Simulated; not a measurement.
# Al2ZnO4 (Gahnite): converging the G0W0 gap

Aim: see how the G0W0 gap of Al2ZnO4 (Gahnite) on LDA moves with empty bands and screening cutoff, and what each rung costs.

Program: an electronic-structure code. Level of theory: G0W0 on LDA, plane waves, PAW; PAW set soft_1. Results are calculated unless marked as measured.

Most raw output is cut from this account.

## Step 1: Set-up

The structure is cubic, space group Fd-3m (No. 227). Conventional cell: a = 8.085 Å, b = 8.085 Å, c = 8.085 Å, α = 90.00°, β = 90.00°, γ = 90.00°. Nearest to Al lie 6 O at 1.91 Å. Nearest to Zn lie 4 O at 1.95 Å. O has 3 Al at 1.91 Å and 1 Zn at 1.95 Å nearest. Farther neighbours and most contacts between anions are not listed.

The cell and positions come from the Crystallography Open Database and are kept as given unless a step says otherwise.

## Step 2: 119 empty bands, screening to 54 eV

G0W0 replaces the xc potential by the self-energy, built once from these orbitals. Only a window of levels is corrected, while the sums run over the empty bands that the input names. This step takes PAW set soft_1 files.

Input file input.yaml:

```yaml
crystal:
  lattice:
    - [0.0, 4.0427, 4.0427]
    - [4.0427, 0.0, 4.0427]
    - [4.0427, 4.0427, 0.0]
  atoms:
    - { symbol: Al, position: [0.125, 0.125, 0.125] }
    - { symbol: Al, position: [0.625, 0.125, 0.125] }
    - { symbol: Al, position: [0.125, 0.125, 0.625] }
    - { symbol: Al, position: [0.125, 0.625, 0.125] }
    - { symbol: Zn, position: [0.75, 0.75, 0.75] }
    - { symbol: Zn, position: [0.5, 0.5, 0.5] }
    - { symbol: O, position: [0.8894, 0.8894, 0.8894] }
    - { symbol: O, position: [0.9182, 0.3606, 0.3606] }
    - { symbol: O, position: [0.8894, 0.8894, 0.3318] }
    - { symbol: O, position: [0.3606, 0.9182, 0.3606] }
    - { symbol: O, position: [0.3318, 0.8894, 0.8894] }
    - { symbol: O, position: [0.3606, 0.3606, 0.3606] }
    - { symbol: O, position: [0.8894, 0.3318, 0.8894] }
    - { symbol: O, position: [0.3606, 0.3606, 0.9182] }
kpoints:
  mp_grid: { grid: [4, 4, 4] }
hamiltonian:
  xc: lda
  pseudopotentials: { kind: paw, paw: { folder: soft_1 }, xc_functional: pbe }
scf:
  occupations: { method: fixed }
gw:
  n_empty_bands: 119
  ecut_chi: 54
  qp_bands: [v4, c4]
  qp_kpoints: band_edges
  screening: { model: contour_deformation }
```

Command:

```console
> dft run input.yaml --threads 3 --pin off --max-ram 92160MiB --backend cuda --events-out ev --progress --plain --runs-dir out --devices 1 --max-vram 13GiB
```

Elapsed: 15 s, on 1 × NVIDIA H100 80GB HBM3 (shared by 6 runs) with 3 threads of AMD EPYC 7R13 (Zen 3), shared host; peak memory 1.1 GiB.

Numbers from this step:

| Quantity | Value |
| --- | --- |
| bands summed | 161 |
| RPA ε∞ on this mesh (eigenvalues) | 3.410, 3.410, 3.410 |
| plane waves in the screening matrix | 113 |
| q-points in the mesh | 64 |
| G0W0 gap on the mesh | 6.551 eV |
| k of the valence top | 0, 0, 0 |
| k of the conduction bottom | 0, 0, 0 |
| starting gap on the mesh | 4.017 eV |
| Z at the valence top | 0.8024 |
| Z at the conduction bottom | 0.8465 |
| least direct G0W0 gap on the computed points | 6.551 eV |

The gap on the mesh goes from 4.02 eV to 6.55 eV, a correction of +2.53 eV. Between the two edge states, bare exchange in place of the xc potential would open the gap by 11.00 eV, and correlation takes back 8.46 eV.

## Step 3: 336 empty bands, screening to 108 eV

Another rung: the empty bands reach about as high as the screening cutoff, so the two stay in balance.

Edit input.yaml of step 2 so:

```diff
@@ -28,4 +28,4 @@
 gw:
-  n_empty_bands: 119
-  ecut_chi: 54
+  n_empty_bands: 336
+  ecut_chi: 108
   qp_bands: [v4, c4]
```

Run time: 21 s. Hardware: 1 × NVIDIA H100 80GB HBM3 (shared by 6 runs) with 3 threads; peak memory 1.5 GiB; 32 s of CPU time.

This step gave:

```
bands summed                                 : 378
RPA ε∞ on this mesh (eigenvalues)            : 3.387, 3.387, 3.387
plane waves in the screening matrix          : 331
q-points in the mesh                         : 64
G0W0 gap on the mesh                         : 6.483 eV
k of the valence top                         : 0, 0, 0
k of the conduction bottom                   : 0, 0, 0
starting gap on the mesh                     : 4.017 eV
Z at the valence top                         : 0.7941
Z at the conduction bottom                   : 0.8408
least direct G0W0 gap on the computed points : 6.483 eV
```

Against the run with 4×4×4 mesh, 119 empty bands, screening to 54 eV, PAW set soft_1 files, the gap moves by −0.07 eV.

## Step 4: 724 empty bands, screening to 180 eV

Edit input.yaml of step 3 so:

```diff
@@ -28,4 +28,4 @@
 gw:
-  n_empty_bands: 336
-  ecut_chi: 108
+  n_empty_bands: 724
+  ecut_chi: 180.0
   qp_bands: [v4, c4]
```

Wall time 36 s (1 × NVIDIA H100 80GB HBM3 (shared by 6 runs) with 3 threads); peak memory 2.4 GiB.

This step gave:

| Property | Result |
| --- | --- |
| bands summed | 766 |
| RPA ε∞ on this mesh (eigenvalues) | 3.363, 3.363, 3.363 |
| plane waves in the screening matrix | 725 |
| G0W0 gap on the mesh | 6.590 eV |
| k of the valence top | 0, 0, 0 |
| k of the conduction bottom | 0, 0, 0 |
| starting gap on the mesh | 4.017 eV |
| least direct G0W0 gap on the computed points | 6.590 eV |

Against the run with 4×4×4 mesh, 336 empty bands, screening to 108 eV, PAW set soft_1 files, the gap moves by +0.11 eV.

## Step 5: Changing the k mesh: 2×2×2 mesh, 336 empty bands, screening to 108 eV, PAW set soft_1 files

Only the mesh changes. It samples the long-range screening, which converges on its own terms. Bands and cutoff differ from the step before, so it is read against an earlier run that matches them.

Edit input.yaml of step 4 so:

```diff
@@ -21,3 +21,3 @@
 kpoints:
-  mp_grid: { grid: [4, 4, 4] }
+  mp_grid: { grid: [2, 2, 2] }
 hamiltonian:
@@ -28,4 +28,4 @@
 gw:
-  n_empty_bands: 724
-  ecut_chi: 180.0
+  n_empty_bands: 336
+  ecut_chi: 108
   qp_bands: [v4, c4]
```

Elapsed: 12 s, on 1 × NVIDIA H100 80GB HBM3 (shared by 6 runs) with 3 threads; peak memory 1.2 GiB; 8.6 s of CPU time.

Numbers from this step:

- bands summed: 378
- RPA ε∞ on this mesh (eigenvalues): 3.718, 3.718, 3.718
- plane waves in the screening matrix: 331
- G0W0 gap on the mesh: 6.453 eV
- k of the valence top: 0, 0, 0
- k of the conduction bottom: 0, 0, 0
- starting gap on the mesh: 4.007 eV
- least direct G0W0 gap on the computed points: 6.453 eV

Against the run with 4×4×4 mesh, 336 empty bands, screening to 108 eV, PAW set soft_1 files, the gap moves by −0.03 eV.

## Step 6: Changing the frequency model: 4×4×4 mesh, 724 empty bands, screening to 180 eV, plasmon pole, PAW set soft_1 files

A plasmon pole stands in for the full frequency dependence of the screening; this run shows what that costs in accuracy. Bands and cutoff differ from the step before, so it is read against an earlier run that matches them.

Edit input.yaml of step 5 so:

```diff
@@ -21,3 +21,3 @@
 kpoints:
-  mp_grid: { grid: [2, 2, 2] }
+  mp_grid: { grid: [4, 4, 4] }
 hamiltonian:
@@ -28,6 +28,6 @@
 gw:
-  n_empty_bands: 336
-  ecut_chi: 108
+  n_empty_bands: 724
+  ecut_chi: 180.0
   qp_bands: [v4, c4]
   qp_kpoints: band_edges
-  screening: { model: contour_deformation }
+  screening: { model: godby_needs }
```

Run time: 60 s. Hardware: 1 × NVIDIA H100 80GB HBM3 (shared by 6 runs) with 3 threads; peak memory 5.3 GiB; 2.2 min of CPU time.

Numbers from this step:

- bands summed: 766
- plasmon-pole fit frequency: 29.61 eV
- RPA ε∞ on this mesh (eigenvalues): 3.363, 3.363, 3.363
- plane waves in the screening matrix: 725
- G0W0 gap on the mesh: 6.562 eV
- k of the valence top: 0, 0, 0
- k of the conduction bottom: 0, 0, 0
- starting gap on the mesh: 4.017 eV
- least direct G0W0 gap on the computed points: 6.562 eV

Against the run with 4×4×4 mesh, 724 empty bands, screening to 180 eV, PAW set soft_1 files, the gap moves by −0.03 eV.

## Step 7: Changing the files and raising the bands: 4×4×4 mesh, 1074 empty bands, screening to 234 eV, hard PAW files

Other atomic data (hard PAW) test the pseudisation: the cutoff goes from 420 to 930 eV and the valence electrons from 84 to 132, which opens shells that were frozen. Bands and screening cutoff change too, so the step is no clean test of the files.

This step: G0W0 on LDA, plane waves, PAW.

Edit input.yaml of step 6 so:

```diff
@@ -24,3 +24,3 @@
   xc: lda
-  pseudopotentials: { kind: paw, paw: { folder: soft_1 }, xc_functional: pbe }
+  pseudopotentials: { kind: paw, source: dft }
 scf:
@@ -28,6 +28,6 @@
 gw:
-  n_empty_bands: 724
-  ecut_chi: 180.0
+  n_empty_bands: 1074
+  ecut_chi: 234.0
   qp_bands: [v4, c4]
   qp_kpoints: band_edges
-  screening: { model: godby_needs }
+  screening: { model: contour_deformation }
```

Wall time 2.4 min (1 × NVIDIA H100 80GB HBM3 (shared by 6 runs) with 3 threads); peak memory 4.9 GiB.

This step gave:

| Item | Value |
| --- | --- |
| bands summed | 1140 |
| RPA ε∞ on this mesh (eigenvalues) | 3.384, 3.384, 3.384 |
| plane waves in the screening matrix | 1067 |
| G0W0 gap on the mesh | 6.615 eV |
| k of the valence top | 0, 0, 0 |
| k of the conduction bottom | 0, 0, 0 |
| starting gap on the mesh | 4.029 eV |
| least direct G0W0 gap on the computed points | 6.615 eV |

Against the run with 4×4×4 mesh, 724 empty bands, screening to 180 eV, PAW set soft_1 files, the gap moves by +0.03 eV.

## Step 8: Side by side

Times are wall times on 1 × NVIDIA H100 80GB HBM3 (shared by 6 runs) with 3 threads of AMD EPYC 7R13 (Zen 3), shared host, good to a factor of about two.

| mesh | files | frequency | bands summed | cutoff (eV) | start (eV) | G0W0 (eV) | time | host memory (GiB) |
| --- | --- | --- | --- | --- | --- | --- | --- | --- |
| 4×4×4 | PAW set soft_1 | contour deformation | 161 | 54 | 4.017 | 6.551 | 15 s | 1.1 |
| 4×4×4 | PAW set soft_1 | contour deformation | 378 | 108 | 4.017 | 6.483 | 21 s | 1.5 |
| 4×4×4 | PAW set soft_1 | contour deformation | 766 | 180 | 4.017 | 6.590 | 36 s | 2.4 |
| 2×2×2 | PAW set soft_1 | contour deformation | 378 | 108 | 4.007 | 6.453 | 12 s | 1.2 |
| 4×4×4 | PAW set soft_1 | plasmon pole | 766 | 180 | 4.017 | 6.562 | 60 s | 5.3 |
| 4×4×4 | hard PAW | contour deformation | 1140 | 234 | 4.029 | 6.615 | 2.4 min | 4.9 |

The parts of the quasiparticle energy at the two band edges (eV; QP = start + Σx + Σc − Vxc):

| run | edge | start | Σx | Σc | Vxc | Z | QP |
| --- | --- | --- | --- | --- | --- | --- | --- |
| 161 bands | valence top | 7.10 | -30.86 | 4.90 | -24.98 | 0.80 | 6.12 |
| 161 bands | conduction bottom | 11.12 | -11.10 | -3.57 | -16.23 | 0.85 | 12.68 |
| 378 bands | valence top | 7.10 | -30.86 | 4.80 | -24.98 | 0.79 | 6.03 |
| 378 bands | conduction bottom | 11.12 | -11.10 | -3.73 | -16.23 | 0.84 | 12.51 |
| 766 bands | valence top | 7.10 | -30.86 | 4.59 | -24.98 | 0.79 | 5.82 |
| 766 bands | conduction bottom | 11.12 | -11.10 | -3.83 | -16.23 | 0.84 | 12.41 |

## Step 9: Outcome

| Item | Value |
| --- | --- |
| 161 bands, 54 eV | 6.551 eV |
| 378 bands, 108 eV | 6.483 eV |
| 766 bands, 180 eV | 6.590 eV |
| mesh and start | 4×4×4, LDA |

From 161 to 766 bands the gap moves by +0.04 eV while the time grows 2.5-fold. Σc changes by −0.31 eV at the valence top and −0.27 eV at the conduction bottom, so the levels themselves move more than the gap between them. The gap turns back along the series, so no limit is drawn from it. On the 2×2×2 mesh in place of 4×4×4 the gap differs by −0.03 eV, of which −0.01 eV is already in the start. The plasmon-pole model gives −0.03 eV against contour deformation, 1 % of the correction, and saved no time in this program. With hard PAW files and 1140 bands the gap is 6.62 eV. A d shell, filled or nearly so, lies near the gap. One-shot GW converges very slowly in bands there, not always from below, and on a semilocal start the gap tends to come out low; starts rich in exact exchange can overshoot instead.

[Paths, hosts, dates, memory and timing lines, banners, echoed tables and standing remarks are left out of the program output.]

[Logs are printed without paths, hosts, clocks, repeated set-up lines and the standing remarks that a program may print on its own settings, such as how far it seeks lower states.]

[Runs of the session that timed out or met a known fault of the program may be left out.]

[Cells called generated may have been cut or substituted from an entry of the Crystallography Open Database or the Materials Project.]

[Hosts, paths, dates, database ids (printed as entryN), source tags and the programs' standing remarks are cut or masked in the printed files.]
